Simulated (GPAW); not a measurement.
Two runs on NaI (Fm-3m).

The structure is cubic, space group Fm-3m (No. 225). Conventional cell: a = 6.473 Å, b = 6.473 Å, c = 6.473 Å, α = 90.00°, β = 90.00°, γ = 90.00°. Nearest to Na lie 6 I at 3.24 Å. Nearest to I lie 6 Na at 3.24 Å. Farther neighbours and most contacts between anions are not listed.

```xyz
2
Lattice="0.0000 3.2364 3.2364 3.2364 0.0000 3.2364 3.2364 3.2364 0.0000" Properties=species:S:1:pos:R:3 pbc="T T T"
Na    0.0000    0.0000    0.0000
I     3.2364    3.2364    3.2364
```

The cell and positions come from the Crystallography Open Database and are kept as given unless a step says otherwise. Spin-orbit coupling is left out unless a run names it.

The first (GPAW, G0W0 on LDA, PAW, 4×4×4 mesh, 202 bands, screening to 120 eV, Godby-Needs plasmon pole) moved the gap on the mesh from 3.34 eV to 5.46 eV.

**Question.** What gap does the second give (GPAW, one-shot HSE06 on LDA, PAW, 4×4×4 mesh, static)?

4.51 eV, that is −0.96 eV from the first. A hybrid holds a fixed share of exchange, and no screening is computed.

Wall times in the study that this comes from, which may hold more runs than are used here (GPAW, NaI, 2 atoms, cutoff 450 eV), all on 4 MPI ranks of Arm Neoverse V2, shared host:

| run | level | k-mesh | bands | screening cutoff | frequencies | wall time |
| --- | --- | --- | --- | --- | --- | --- |
| SCF | LDA | 6×6×6 | – | – | – | 3.5 s |
| states at fixed density | LDA | 4×4×4 | 445 | – | – | 9.2 s |
| G0W0 | LDA | 4×4×4 | 202 | 120 eV | plasmon pole | 36 s |
| hybrid levels | HSE06 on LDA | 4×4×4 | – | – | – | 2.5 s |

Each time is that of one step. Some steps read the files of earlier runs, which need not all be listed here.

[Paths, hosts, dates, memory and timing lines, banners, echoed tables and standing remarks are left out of the program output.]

[Logs are printed without paths, hosts, clocks, repeated set-up lines and the standing remarks that a program may print on its own settings, such as how far it seeks lower states.]

[Runs of the session that timed out or met a known fault of the program may be left out.]

[Hosts, paths, dates, database ids (printed as entryN), source tags and the programs' standing remarks are cut or masked in the printed files.]
